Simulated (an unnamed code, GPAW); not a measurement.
SbAs sheet (P3m1):

```
Sb As
1.0
     3.92031    0.00000    0.00000
     1.96016    3.39509    0.00000
     0.00000    0.00000   17.55750
Sb As
1 1
Cartesian
  5.8805 3.3951 9.5298
  1.9602 1.1317 8.0277
```

Problem. How large are the leading components of χ(2) far below the gap, by density functional theory with PBE and RPBE, without spin-orbit coupling?

Solution. By program:

```csv
component,"GPAW, RPBE, without local fields, mesh 16×16×1 (nm·pm/V)","unnamed code, PBE, with local fields (nm·pm/V)"
xxy,68.5,63.1
xxz,34.3,1.1
yyy,-,63.1
yyz,-,1.1
zxx,33.0,-
zzz,6.0,-
```

Sizes are given without sign; a dash marks a component that a run didn't give. The space group P3m1 has no centre of inversion. The columns differ in physics, since local fields as a rule lower χ(2), and sums over mesh points converge slowly, so differences of tens of per cent are common.

Cells made by substitution are models, which may or may not match a known phase.

Wall times in the study that this comes from, which may hold more runs than are used here (SbAs, 2 atoms), on shared hosts:

| program | run | level | k-mesh | cutoff | hardware | wall time |
| --- | --- | --- | --- | --- | --- | --- |
| unnamed code | cell relaxation | RPBE | 6×6×1 | 420 eV | 1 thread of Arm Neoverse V1 | 29 s |
| unnamed code | cell relaxation | PBE | 8×8×1 | 420 eV | 4 threads of Intel Xeon Platinum 8488C (Sapphire Rapids) | 15 s |
| unnamed code | SCF and bands | PBE | 8×8×1 | 420 eV | 4 threads of Intel Xeon Platinum 8488C (Sapphire Rapids) | 4.7 s |
| unnamed code | dielectric response | PBE | 8×8×1 | 420 eV | 4 threads of Intel Xeon Platinum 8488C (Sapphire Rapids) | 5.2 min |

Each time is that of one step. Some steps read the files of earlier runs, which need not all be listed here.

[Logs are printed without paths, hosts, clocks, repeated set-up lines and the standing remarks that a program may print on its own settings, such as how far it seeks lower states.]
